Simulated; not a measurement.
# Cu_i (6-fold void) (+1) in a 24-atom cell of CuRhO2 (R-3m)

Wanted: the geometry of Cu_i (6-fold void) at charge +1 in CuRhO2 (R-3m), and the states that it brings. We take a cell of 24 host atoms with 1 Cu put in.

Program: an electronic-structure code. Level of theory: plane-wave PAW DFT, PBEsol; relaxation and single points of a defect supercell at fixed charge in a uniform background. Results are calculated unless marked as measured.

### 1. The starting structure

The cell holds 25 atoms: 7 Cu, 6 Rh and 12 O. Its edges and angles: a = 6.143 Å, b = 9.215 Å, c = 5.911 Å, α = 74.9°, β = 74.9°, γ = 60.0°. It derives from CuRhO2 (space group R-3m). Nearest the centre at fractional (0.860, 0.573, 0.839): Cu25 at 0.00 Å, Cu5 at 1.99 Å, Cu21 at 1.99 Å, Cu9 at 1.99 Å, O7 at 2.00 Å, O23 at 2.00 Å, O11 at 2.00 Å, Rh18 at 2.61 Å. The cell carries charge +1.

Known beforehand: the electronic dielectric constant, (12.56, 12.56, 11.17), and the static one, (14.32, 14.32, 11.77), computed on the host (DFPT, PBEsol).

The cell's shortest repeat is 5.9 Å.

The run is spin-polarised, with the moment locked to 2 μB.

### 2. Relaxation, PBEsol

Each atom starts 0.05 Å or so off its site in a random direction. Forces are taken at one point at (¼, ¼, ¼). The cell holds 1 electron fewer than the neutral one, with a uniform background that keeps it neutral on the whole. The moment is locked at 2 μB to get this spin state; other moments, where tried, are runs of their own.

Input file qp1_M2.relax/input.yaml:

```yaml
crystal:
  lattice:
    - [-3.07171626, 5.32036864, 0.0]
    - [-9.21514879, 0.0, 0.0]
    - [-1.53585813, 0.88672811, 5.63838604]
  atoms:
    - { symbol: Cu, position: [0.0, 0.0, 0.0] }
    - { symbol: Rh, position: [0.25, 0.16666667, 0.5] }
    - { symbol: O, position: [0.0538223, 0.03588153, 0.67706623] }
    - { symbol: O, position: [0.4461777, 0.2974518, 0.32293377] }
    - { symbol: Cu, position: [0.0, 0.33333333, 0.0] }
    - { symbol: Rh, position: [0.25, 0.5, 0.5] }
    - { symbol: O, position: [0.0538223, 0.36921486, 0.67706623] }
    - { symbol: O, position: [0.4461777, 0.63078514, 0.32293377] }
    - { symbol: Cu, position: [0.0, 0.66666667, 0.0] }
    - { symbol: Rh, position: [0.25, 0.83333333, 0.5] }
    - { symbol: O, position: [0.0538223, 0.7025482, 0.67706623] }
    - { symbol: O, position: [0.4461777, 0.96411847, 0.32293377] }
    - { symbol: Cu, position: [0.5, 0.0, 0.0] }
    - { symbol: Rh, position: [0.75, 0.16666667, 0.5] }
    - { symbol: O, position: [0.5538223, 0.03588153, 0.67706623] }
    - { symbol: O, position: [0.9461777, 0.2974518, 0.32293377] }
    - { symbol: Cu, position: [0.5, 0.33333333, 0.0] }
    - { symbol: Rh, position: [0.75, 0.5, 0.5] }
    - { symbol: O, position: [0.5538223, 0.36921486, 0.67706623] }
    - { symbol: O, position: [0.9461777, 0.63078514, 0.32293377] }
    - { symbol: Cu, position: [0.5, 0.66666667, 0.0] }
    - { symbol: Rh, position: [0.75, 0.83333333, 0.5] }
    - { symbol: O, position: [0.5538223, 0.7025482, 0.67706623] }
    - { symbol: O, position: [0.9461777, 0.96411847, 0.32293377] }
    - { symbol: Cu, position: [0.860123, 0.573415, 0.839261] }
  host:
    repeats: [2, 3, 1]
    atoms:
      - { symbol: Cu, position: [0.0, 0.0, 0.0] }
      - { symbol: Rh, position: [0.5, 0.5, 0.5] }
      - { symbol: O, position: [0.10764459, 0.10764459, 0.67706623] }
      - { symbol: O, position: [0.89235541, 0.89235541, 0.32293377] }
total_charge: 1
basis:
  ecutwfc: 420
  xc_grid: 2
hamiltonian:
  xc: pbesol
  pseudopotentials: { kind: paw, paw: { folder: soft_1 }, xc_functional: pbe }
kpoints:
  mp_grid: { grid: [1, 1, 1], shift: [0.25, 0.25, 0.25] }
magnetization:
  spin_polarized: true
  initial_magnetization: 2
  spin_locking: { lock_magnetization: hard }
scf:
  occupations: { method: fixed }
  max_iter: 100
output:
  forces: true
  charged_corrections:
    epsilon: [12.56, 12.56, 11.17]
    static_epsilon: [14.32, 14.32, 11.77]
    defect_position: [0.860123, 0.573415, 0.839261]
relax:
  f_tol: 0.01
  max_steps: 80
  random_displacement: { amplitude: 0.05, seed: 5420 }
checkpoint:
  write: "../qp1_M2.relax.run"
  compress: false
  write_wavefunctions: true
  write_every: 100000
```

Run with:

```sh
$ dft run input.yaml --threads 8 --pin off --max-ram 15073MiB --backend cpu --events-out ev --progress --plain --runs-dir out
```

Numbers of over 12 decimals in the logs are rounded to 6 here.

The program printed:

```text
[... repeated set-up lines and file paths are left out, and long positions are rounded to six places ...]
Engine: dft, x86_64-unknown-linux-gnu
Pseudopotentials: kind: paw
Pseudopotential: Cu, paw, valence charge 19, recommended cutoff 420 eV (normal), soft_1/Cu.paw
Pseudopotential: Rh, paw, valence charge 17, recommended cutoff 420 eV (normal), soft_1/Rh.paw
Pseudopotential: O, paw, valence charge 6, recommended cutoff 420 eV (normal), soft_1/O.paw
Functional definition: PBEsol
  exchange = pbesol_x
  correlation = pbesol_c
Crystal: 25 atoms, lattice volume = 276.439 Å³
Basis set: ecut = 420 eV, 5395 PW (Γ), exchange–correlation on 90×128×80 points (8 copies of the dense FFT grid, shifted against one another)
Bands: 185, of which v1, the nominal top of the filled ones, is band 153 counted from 1 (152 counted from 0)
Symmetry: 1 space group operations
k-points: 1
Non-local potential: Cu, projectors of the file, l = 0: 3, l = 1: 2, l = 2: 3, l = 3: 1
Non-local potential: Rh, projectors of the file, l = 0: 3, l = 1: 2, l = 2: 2, l = 3: 1
Non-local potential: O, projectors of the file, l = 0: 2, l = 1: 2, l = 2: 1
PAW form: soft (Blöchl's): semilocal exchange-correlation on the pseudo side does not see the compensation charge
PAW frozen core: Cu, regenerated for the run's functional, and the local potential with it (the file was generated under x = pbe(κ = 0.804, μ = 0.219515), c = pbe(β = 0.066725))
PAW frozen core: Rh, regenerated for the run's functional, and the local potential with it (the file was generated under x = pbe(κ = 0.804, μ = 0.219515), c = pbe(β = 0.066725))
PAW frozen core: O, regenerated for the run's functional, and the local potential with it (the file was generated under x = pbe(κ = 0.804, μ = 0.219515), c = pbe(β = 0.066725))
PAW one-centre angular grid: Cu, 590 points (default); XC on 64 Gauss nodes
PAW one-centre angular grid: Rh, 590 points (default); XC on 64 Gauss nodes
PAW one-centre angular grid: O, 110 points (default); XC on 64 Gauss nodes
Initial density: superposition of atomic densities (chi_scale 0.1, normalization cell, long waves kept (reshape's long-wave potential 0.62 eV rms))
Starting moments: Σ|m| = 2 μB on 25 of 25 sites
Initial wavefunctions: pseudopotential atomic-orbital guess
Functional: x = pbesol(κ = 0.804, μ = 0.123457), c = pbesol(β = 0.046)
SCF iter   1: F=—  HF=-90903.032174 eV  |F-HF|=—  |Δ(HF+E_count)|=         —  Δρ=1.12e-1 (↑9.62e-2 ↓1.12e-1)  dr2=2.64e2  dr2_m=3.99e-1  M=2.000 μB ∫|m|=2.010 μB  β_m=0.30  ethr=3.10e-3  ⟨swp⟩=4.0  Hψ=1026  notcnv=0  defer=52
preconditioner: auto → Resta (q_TF=auto, 2.775 Å⁻¹)  ε∞=9.0  [insulator: Δε(μ)=0.024 eV  Ē_g=11.249 eV  n_scr=100 (ndim 8)  ℏωp=31.7 eV  f_vac=0.007  ε∞_Penn≈9.0]
spin=Collinear: Resta preconditioning applied to the charge; magnetization (m = ρ↑ − ρ↓) channel mixes plain (no charge-response kernel on spin).
SCF iter   2: F=—  HF=-90882.906802 eV  |F-HF|=—  |Δ(HF+E_count)|=    2.01e1  Δρ=5.34e-2 (↑4.77e-2 ↓5.34e-2)  dr2=3.27e1  dr2_m=2.01e-1  M=2.000 μB ∫|m|=2.010 μB  β_m=0.30  ethr=3.10e-3  ⟨swp⟩=3.0  Hψ=732  notcnv=0  defer=60
SCF iter   3: F=—  HF=-90878.604869 eV  |F-HF|=—  |Δ(HF+E_count)|=    4.30e0  Δρ=3.11e-2 (↑2.95e-2 ↓3.11e-2)  dr2=1.09e1  dr2_m=6.74e-2  M=2.000 μB ∫|m|=2.009 μB  β_m=0.40  ethr=3.10e-3  ⟨swp⟩=2.0  Hψ=516  notcnv=0  defer=56
SCF iter   4: F=—  HF=-90877.443285 eV  |F-HF|=—  |Δ(HF+E_count)|=    1.16e0  Δρ=1.99e-2 (↑1.66e-2 ↓1.99e-2)  dr2=4.17e0  dr2_m=3.92e-2  M=2.000 μB ∫|m|=2.014 μB  β_m=0.45  ethr=3.10e-3  ⟨swp⟩=2.0  Hψ=520  notcnv=0  defer=56
SCF iter   5: F=—  HF=-90877.367655 eV  |F-HF|=—  |Δ(HF+E_count)|=   7.56e-2  Δρ=1.51e-2 (↑1.01e-2 ↓1.51e-2)  dr2=1.08e0  dr2_m=3.85e-2  M=2.000 μB ∫|m|=2.018 μB  β_m=0.58  ethr=1.36e-3  ⟨swp⟩=3.0  Hψ=499  notcnv=0  defer=58
SCF iter   6: F=—  HF=-90877.494579 eV  |F-HF|=—  |Δ(HF+E_count)|=   1.27e-1  Δρ=1.29e-2 (↑9.97e-3 ↓1.29e-2)  dr2=1.04e0  dr2_m=9.98e-3  M=2.000 μB ∫|m|=2.021 μB  β_m=0.61  ethr=3.54e-4  ⟨swp⟩=2.0  Hψ=723  notcnv=0  defer=59
SCF iter   7: F=—  HF=-90877.587562 eV  |F-HF|=—  |Δ(HF+E_count)|=   9.30e-2  Δρ=1.84e-2 (↑1.30e-2 ↓1.84e-2)  dr2=2.04e0  dr2_m=3.77e-2  M=2.000 μB ∫|m|=2.027 μB  β_m=0.47  ethr=3.39e-4  ⟨swp⟩=3.0  Hψ=631  notcnv=0  defer=60
SCF iter   8: F=—  HF=-90877.389120 eV  |F-HF|=—  |Δ(HF+E_count)|=   1.98e-1  Δρ=7.74e-3 (↑5.73e-3 ↓7.74e-3)  dr2=3.74e-1  dr2_m=5.30e-3  M=2.000 μB ∫|m|=2.024 μB  β_m=0.46  ethr=3.39e-4  ⟨swp⟩=2.0  Hψ=492  notcnv=0  defer=60
SCF iter   9: F=—  HF=-90877.349598 eV  |F-HF|=—  |Δ(HF+E_count)|=   3.95e-2  Δρ=2.81e-3 (↑1.84e-3 ↓2.81e-3)  dr2=4.72e-2  dr2_m=9.06e-4  M=2.000 μB ∫|m|=2.025 μB  β_m=0.43  ethr=1.22e-4  ⟨swp⟩=2.5  Hψ=420  notcnv=0  defer=60
SCF iter  10: F=—  HF=-90877.346385 eV  |F-HF|=—  |Δ(HF+E_count)|=   3.21e-3  Δρ=8.10e-4 (↑7.52e-4 ↓8.10e-4)  dr2=6.28e-3  dr2_m=1.24e-4  M=2.000 μB ∫|m|=2.024 μB  β_m=0.63  ethr=1.54e-5  ⟨swp⟩=2.0  Hψ=425  notcnv=0  defer=60
SCF iter  11: F=—  HF=-90877.348544 eV  |F-HF|=—  |Δ(HF+E_count)|=   2.16e-3  Δρ=7.26e-4 (↑5.88e-4 ↓7.26e-4)  dr2=5.80e-3  dr2_m=9.74e-5  M=2.000 μB ∫|m|=2.025 μB  β_m=0.55  ethr=2.05e-6  ⟨swp⟩=2.0  Hψ=497  notcnv=0  defer=60
SCF iter  12: F=—  HF=-90877.348082 eV  |F-HF|=—  |Δ(HF+E_count)|=   4.62e-4  Δρ=3.84e-4 (↑3.37e-4 ↓3.84e-4)  dr2=9.02e-4  dr2_m=4.20e-5  M=2.000 μB ∫|m|=2.025 μB  β_m=0.52  ethr=1.90e-6  ⟨swp⟩=2.0  Hψ=473  notcnv=0  defer=60
SCF iter  13: F=—  HF=-90877.348155 eV  |F-HF|=—  |Δ(HF+E_count)|=   7.29e-5  Δρ=3.63e-4 (↑2.10e-4 ↓3.63e-4)  dr2=5.56e-4  dr2_m=3.14e-5  M=2.000 μB ∫|m|=2.025 μB  β_m=0.47  ethr=2.95e-7  ⟨swp⟩=2.0  Hψ=673  notcnv=0  defer=59
SCF iter  14: F=—  HF=-90877.348126 eV  |F-HF|=—  |Δ(HF+E_count)|=   2.85e-5  Δρ=1.47e-4 (↑9.60e-5 ↓1.47e-4)  dr2=9.24e-5  dr2_m=8.53e-6  M=2.000 μB ∫|m|=2.025 μB  β_m=0.51  ethr=1.82e-7  ⟨swp⟩=2.0  Hψ=572  notcnv=0  defer=59
SCF iter  15: F=—  HF=-90877.348152 eV  |F-HF|=—  |Δ(HF+E_count)|=   2.59e-5  Δρ=4.65e-5 (↑3.49e-5 ↓4.65e-5)  dr2=1.16e-5  dr2_m=8.22e-7  M=2.000 μB ∫|m|=2.025 μB  β_m=0.49  ethr=3.02e-8  ⟨swp⟩=2.0  Hψ=483  notcnv=0  defer=59
SCF iter  16: F=—  HF=-90877.348155 eV  |F-HF|=—  |Δ(HF+E_count)|=   2.45e-6  Δρ=3.43e-5 (↑2.82e-5 ↓3.43e-5)  dr2=9.29e-6  dr2_m=1.62e-7  M=2.000 μB ∫|m|=2.025 μB  β_m=0.45  ethr=3.78e-9  ⟨swp⟩=2.0  Hψ=613  notcnv=0  defer=59
SCF iter  17: F=—  HF=-90877.348154 eV  |F-HF|=—  |Δ(HF+E_count)|=   2.35e-7  Δρ=1.56e-5 (↑1.45e-5 ↓1.56e-5)  dr2=2.19e-6  dr2_m=8.22e-8  M=2.000 μB ∫|m|=2.025 μB  β_m=0.54  ethr=8.17e-10  ⟨swp⟩=2.0  Hψ=997  notcnv=0
[...]
relax step  10: F+E_penalty+E_count = -90880.14392700 eV  Δ(F+E_penalty+E_count) = -3.071e-2 eV  max|allowed force component| = 1.830e-1 eV/Å  Δτ_max = 0.2000 Å  (11 SCF iters, dr2 threshold 1.08e-5 eV, accepted)
relax step  11: F+E_penalty+E_count = -90880.15333839 eV  Δ(F+E_penalty+E_count) = -9.411e-3 eV  max|allowed force component| = 2.806e-1 eV/Å  Δτ_max = 0.2000 Å  (11 SCF iters, dr2 threshold 9.55e-6 eV, accepted)
relax step  12: F+E_penalty+E_count = -90880.16864630 eV  Δ(F+E_penalty+E_count) = -1.531e-2 eV  max|allowed force component| = 7.586e-2 eV/Å  Δτ_max = 0.0835 Å  (7 SCF iters, dr2 threshold 6.95e-5 eV, accepted)
relax step  13: F+E_penalty+E_count = -90880.17078844 eV  Δ(F+E_penalty+E_count) = -2.142e-3 eV  max|allowed force component| = 5.803e-2 eV/Å  Δτ_max = 0.0274 Å  (11 SCF iters, dr2 threshold 4.20e-7 eV, accepted)
relax step  14: F+E_penalty+E_count = -90880.17139491 eV  Δ(F+E_penalty+E_count) = -6.065e-4 eV  max|allowed force component| = 3.181e-2 eV/Å  Δτ_max = 0.0132 Å  (10 SCF iters, dr2 threshold 2.46e-7 eV, accepted)
relax step  15: F+E_penalty+E_count = -90880.17163998 eV  Δ(F+E_penalty+E_count) = -2.451e-4 eV  max|allowed force component| = 8.879e-3 eV/Å  Δτ_max = 0.0054 Å  (8 SCF iters, dr2 threshold 3.04e-7 eV, accepted)
iter 1 solved again at ethr=2.13e-11 eV; its pass at ethr=3.10e-3 eV (dr2=6.51e-8 eV) is discarded
SCF iter   1: F=—  HF=-90880.171640 eV  |F-HF|=—  |Δ(HF+E_count)|=         —  Δρ=2.77e-6 (↑2.56e-6 ↓2.77e-6)  dr2=6.52e-8  dr2_m=9.28e-10  M=2.000 μB ∫|m|=2.060 μB  β_m=0.30  ethr=2.13e-11  ⟨swp⟩=1.0  Hψ=962  notcnv=0  defer=54
SCF iter   2: F=-90880.171640 eV  HF=-90880.171640 eV  |F-HF|=3.70e-9  |Δ(HF+E_count)|=   1.88e-9  Δρ=2.00e-6 (↑1.89e-6 ↓2.00e-6)  dr2=3.90e-8  dr2_m=5.99e-10  M=2.000 μB ∫|m|=2.060 μB  ethr=2.13e-11  ⟨swp⟩=2.0  Hψ=684  notcnv=0
SCF 16 converged in 2 iterations: F = -90880.171640 eV  dr2 = 3.90e-8
relax step  16: F+E_penalty+E_count = -90880.17164000 eV  Δ(F+E_penalty+E_count) = -1.233e-8 eV  max|allowed force component| = 8.883e-3 eV/Å  Δτ_max = 0.0000 Å  (2 SCF iters, accepted)
NSCF: frozen V_eff on 1 k-points
the band table was solved once a step of the walk had ended and its energy, with any forces and stress, was formed, with the checks that follow a solve (1450 applications of the Hamiltonian). They found nothing against the state; [...]
SCF converged after 2 iterations
Magnetization: 2.0000 μB (154.0000 up, 152.0000 down)
Absolute magnetization: 2.0620 μB (∫|ρ↑−ρ↓|, with the PAW one-centre terms)
Spin contamination: 0.0071 ħ² per cell (⟨S²⟩ above its minimum at these occupations)
Per-site moments (μB) at R_I (Å): [(0.017284, 0.743857), (0.103043, 0.822032), (0.0016827, 0.743857), [... 22 left out ...]
Free energy (F): -90880.171640 eV
Harris-Foulkes:  -90880.171640 eV  (|F-HF|=3.70e-9)
Internal energy: -90880.171640 eV  (E = F + TS)
E sigma→0 (E₀):  -90880.171640 eV
Fermi energy:    13.576194 (↑ 13.635639, ↓ 13.288862) eV
--- Per-component energies (eV) ---
  E_band       = -4081.601264
  E_kinetic    = 7039.009438
  E_local      = -50859.434898  (includes V_loc(G=0)·N_el)
  E_nonlocal   = 8694.748221
  E_hartree    = 20829.337957
  E_xc         = -2503.994046
  E_vxc        = -3190.204808  (∫ρ·V_xc dr)
  E_paw        = -35570.812177  (= ΣΔE_a)
  E_vpaw       = -7424.410385  (= ΣTr[D̂ρ^β])
  E_aug_tail   = 0.015672  (compensation charges beyond the density's cutoff)
  E_ewald      = -38512.565884
  E_core_change = 3.524077  (= ΣΔE_core)
  E_smearing   = -0.000000  (= −TS)
  E_closure    = -0.000000  (closes the sum)
  E_deformation_potential = 19.759929  (in the stress; not in F)
  Σ components = -90880.171640   (vs F -90880.171640, Δ=0.00e0)
--- Forces (eV/Å), atoms counted from 1 ---
  atom   1  Cu     0.00161896    -0.00043282     0.00002892
  atom   2  Rh     0.00484383     0.00194873     0.00124265
  atom   3  O      0.00176925    -0.00058312     0.00124384
  atom   4  O     -0.00174365    -0.00069841     0.00081258
  atom   5  Cu     0.00296869    -0.00110048    -0.00223191
  atom   6  Rh    -0.00041103     0.00579021    -0.00286392
  atom   7  O     -0.00085093    -0.00350740     0.00060387
  atom   8  O      0.00508700     0.00218619     0.00042512
  atom   9  Cu     0.00450518     0.00029677     0.00001545
  atom  10  Rh     0.00888273     0.00257904     0.00069609
  atom  11  O      0.00068583     0.00046507    -0.00079176
  atom  12  O     -0.00111482    -0.00035520    -0.00012723
  atom  13  Cu    -0.00254475     0.00032913     0.00019811
  atom  14  Rh    -0.00419067    -0.00327895    -0.00162990
  atom  15  O     -0.00126005    -0.00183342    -0.00260887
  atom  16  O     -0.00127758    -0.00119553     0.00048787
  atom  17  Cu    -0.00113080    -0.00189392     0.00037555
  atom  18  Rh    -0.00849504    -0.00154036     0.00455787
  atom  19  O      0.00098185    -0.00117704     0.00075570
  atom  20  O     -0.00274214     0.00033220    -0.00123731
  atom  21  Cu    -0.00473108    -0.00302495    -0.00072830
  atom  22  Rh     0.00171197     0.00160678     0.00359268
  atom  23  O     -0.00296932     0.00172348     0.00263796
  atom  24  O     -0.00173837     0.00033731     0.00093768
  atom  25  Cu     0.00213718     0.00299267    -0.00638753
  max |Σ_I F_I| component: 3.40e-5 eV/Å
--- Charged-cell corrections in eV (Makov–Payne, q = +1.000 e, ε = [14.320, 14.320, 11.770]) ---
  F (periodic)     = -90880.171640  (uncorrected; the corrections below are reported, never added to it)
  E_corr1          = +0.229787  (monopole, q²α_M/2ε̄L, of the cell on which ε is isotropic)
  F Makov-Payne    = -90879.941853  (F + E_corr1; no measured alignment; for a localised charge, not one spread in a band: unchecked)
  no potential alignment in this run, which stands beside a crystal: run the host's input off dft write-host-input, and read the two finished runs by dft place-levels (neither reads a slab, a wire or a sheet, whose cell leaves a vacuum)
--- Band table (eV) ---
  k-point 0 ↑: bands = ["-98.7043", "-98.6973", "-98.4946", "-98.4745", [... 177 left out ...] "22.7437", "22.9134", "23.3638", "23.6516"]
  k-point 0 ↓: bands = ["-98.6459", "-98.5737", "-98.4670", "-98.4511", [... 177 left out ...] "22.7930", "22.9475", "23.4031", "23.6909"]
--- Relaxed structure (16 steps of the walk, 15 accepted, 0 SCFs on fresh bases) ---
  F+E_penalty+E_count = -90880.17164000 eV   max|allowed force component| = 8.883e-3 eV/Å
  atoms:
    - { symbol: Cu, position: [-0.006279, 0.006937, 0.000340] }
    - { symbol: Rh, position: [0.257425, 0.167905, 0.507032] }
    - { symbol: O, position: [0.056416, 0.041787, 0.680666] }
    - { symbol: O, position: [0.453710, 0.301823, 0.321401] }
    - { symbol: Cu, position: [0.140080, 0.270007, 0.039110] }
    - { symbol: Rh, position: [0.249646, 0.504611, 0.497359] }
    - { symbol: O, position: [0.131029, 0.342371, 0.715642] }
    - { symbol: O, position: [0.395318, 0.657600, 0.302238] }
    - { symbol: Cu, position: [-0.005732, 0.671436, -0.005500] }
    - { symbol: Rh, position: [0.234579, 0.843553, 0.493888] }
    - { symbol: O, position: [0.044526, 0.708524, 0.672074] }
    - { symbol: O, position: [0.437641, 0.968528, 0.318395] }
    - { symbol: Cu, position: [0.514700, -0.009798, -0.002276] }
    - { symbol: Rh, position: [0.752543, 0.169646, 0.501932] }
    - { symbol: O, position: [0.564486, 0.033429, 0.675796] }
    - { symbol: O, position: [0.956165, 0.293876, 0.338692] }
    - { symbol: Cu, position: [0.511100, 0.340689, -0.003623] }
    - { symbol: Rh, position: [0.743606, 0.507215, 0.478995] }
    - { symbol: O, position: [0.554223, 0.376466, 0.670857] }
    - { symbol: O, position: [0.944495, 0.632395, 0.316683] }
    - { symbol: Cu, position: [0.413640, 0.712550, -0.015763] }
    - { symbol: Rh, position: [0.744646, 0.838169, 0.492026] }
    - { symbol: O, position: [0.537561, 0.714872, 0.661960] }
    - { symbol: O, position: [0.933956, 0.972049, 0.320920] }
    - { symbol: Cu, position: [0.801145, 0.487685, 0.884147] }
```

Wall time 20 s (8 threads of AMD EPYC 9B45 (Zen 5), shared host); peak memory 1 GiB.

Relaxation path:

| step | energy less that of the first step (eV) | largest force component (eV/Å) |
| --- | --- | --- |
| 1 | 0.0000 | 4.3142 |
| 2 | -1.9481 | 1.5994 |
| 3 | -2.5404 | 0.4385 |
| 4 | -2.5014 | 0.4729 |
| 5 | -2.5952 | 0.1379 |
| 6 | -2.6140 | 0.1357 |
| 7 | -2.6332 | 0.2420 |
| 8 | -2.6601 | 0.3649 |
| 9 | -2.7651 | 0.1948 |
| 10 | -2.7958 | 0.1830 |
| 11 | -2.8052 | 0.2806 |
| 12 | -2.8205 | 0.0759 |
| 13 | -2.8226 | 0.0580 |
| 14 | -2.8232 | 0.0318 |
| 15 | -2.8235 | 0.0089 |
| 16 | -2.8235 | 0.0089 |

Relaxation step 4 was tried and not accepted.

The atoms that moved most (Å, from the sites as typed, ahead of the random displacement, the mean shift of all atoms taken out):

| atom | dx | dy | dz | length |
| --- | --- | --- | --- | --- |
| Cu25 | 0.897 | -0.275 | 0.248 | 0.970 |
| Cu5 | 0.088 | 0.779 | 0.215 | 0.813 |
| Cu21 | -0.139 | -0.474 | -0.094 | 0.503 |
| O7 | -0.055 | 0.444 | 0.212 | 0.495 |
| O8 | -0.065 | -0.290 | -0.122 | 0.321 |
| O23 | -0.046 | -0.101 | -0.091 | 0.143 |
| Rh18 | -0.020 | -0.054 | -0.124 | 0.136 |
| Cu17 | -0.102 | 0.055 | -0.026 | 0.119 |

The relaxed structure:

```xyz
25
Lattice="-3.0717 5.3204 0.0000 -9.2151 0.0000 0.0000 -1.5359 0.8867 5.6384" Properties=species:S:1:pos:R:3 pbc="T T T"
Cu   -0.0452   -0.0331    0.0019
Rh   -3.1167    1.8192    2.8588
O    -1.6038    0.9037    3.8379
O    -4.6686    2.6989    1.8122
Cu   -2.9785    0.7800    0.2205
Rh   -6.1808    1.7692    2.8043
O    -4.6566    1.3317    4.0351
O    -7.7384    2.3712    1.7041
Cu   -6.1613   -0.0354   -0.0310
Rh   -9.2526    1.6860    2.7847
O    -7.6981    0.8328    3.7894
O   -10.7584    2.6107    1.7952
Cu   -1.4872    2.7364   -0.0128
Rh   -4.6458    4.4489    2.8301
O    -3.0799    3.6025    3.8104
O    -6.1654    5.3875    1.9097
Cu   -4.7039    2.7160   -0.0204
Rh   -7.6939    4.3810    2.7008
O    -6.2019    3.5435    3.7825
O    -9.2152    5.3059    1.7856
Cu   -7.8126    2.1867   -0.0889
Rh  -10.7669    4.3981    2.7742
O    -9.2556    3.4470    3.7324
O   -12.3193    5.2536    1.8095
Cu   -8.3129    5.0464    4.9852
```

The largest force component ends at 0.0089 eV/Å, within the tolerance of 0.01 eV/Å. The energy fell by 2.82 eV, counted from the randomly displaced start.

Neighbours of Cu25 at the end:

| atom | distance (Å) |
| --- | --- |
| O7 | 1.955 |
| O23 | 2.240 |
| Cu5 | 2.249 |
| Cu21 | 2.299 |
| Rh18 | 2.459 |
| Cu17 | 2.604 |
| Cu9 | 2.772 |
| O19 | 2.857 |
| O16 | 2.907 |

[end of part 1 of 3]

[Logs are printed without paths, hosts, clocks, repeated set-up lines and the standing remarks that a program may print on its own settings, such as how far it seeks lower states.]

[Hosts, paths, dates, database ids (printed as entryN), source tags and the programs' standing remarks are cut or masked in the printed files.]

[A defect's name tells the site on which it was built; relaxed atoms can leave that site.]

[For some hosts the program warned that the k-mesh of the response run may be too coarse for force constants and the static dielectric constant; such warnings are not shown here.]
